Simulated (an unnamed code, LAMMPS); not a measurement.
# Settings and their price: amorphous Ge (66 atoms)

Density of this cell: 5.19 g/cm³. The cell holds 66 atoms: 66 Ge. Its edges and angles: a = 11.531 Å, b = 11.531 Å, c = 11.531 Å, α = 90.0°, β = 90.0°, γ = 90.0°. 66 atoms (66 Ge) placed at random at 5.19 g/cm³, melted at 3500 K for 10 ps at fixed volume with the Tersoff potential (Tersoff, Phys. Rev. B 39, 5566 (1989)). Quenched from 3500 K to 300 K at 5 K/ps and fixed volume, held 5 ps, then minimised at fixed cell.

Geometry: as built.

Reference run: Kohn-Sham DFT, PBE, PAW (set soft_2), plane waves (unnamed code), cutoff 420 eV, Γ point, fermi-dirac smearing of 0.025 eV.

| Item | Value |
| --- | --- |
| r.m.s. force component | 0.2044 eV/Å |
| pressure | 3.223 GPa |
| spacing of highest filled and lowest empty level | 0.0512 eV |
| SCF cycles | 13 |
| time | 38 s on 8 threads of Arm Neoverse N1, shared host |

Variants, in no order:
A. dispersion D3(BJ)
B. functional PBEsol
C. functional LDA
D. own harder PAW set (820 eV)
E. support functions medium

**Question.** Rank the variants by how far their forces lie from the reference's, least first.

E, D, A, B, C.

```csv
variant,"Δ force, r.m.s. (meV/Å)",share of r.m.s. force (%)
E. support functions medium,0.323,0.158
D. own harder PAW set (820 eV),0.852,0.417
A. dispersion D3(BJ),8.13,3.98
B. functional PBEsol,30.1,14.7
C. functional LDA,61.3,30.0
```

[Logs are printed without paths, hosts, clocks, repeated set-up lines and the standing remarks that a program may print on its own settings, such as how far it seeks lower states.]

[Hosts, paths, dates, database ids (printed as entryN), source tags and the programs' standing remarks are cut or masked in the printed files.]
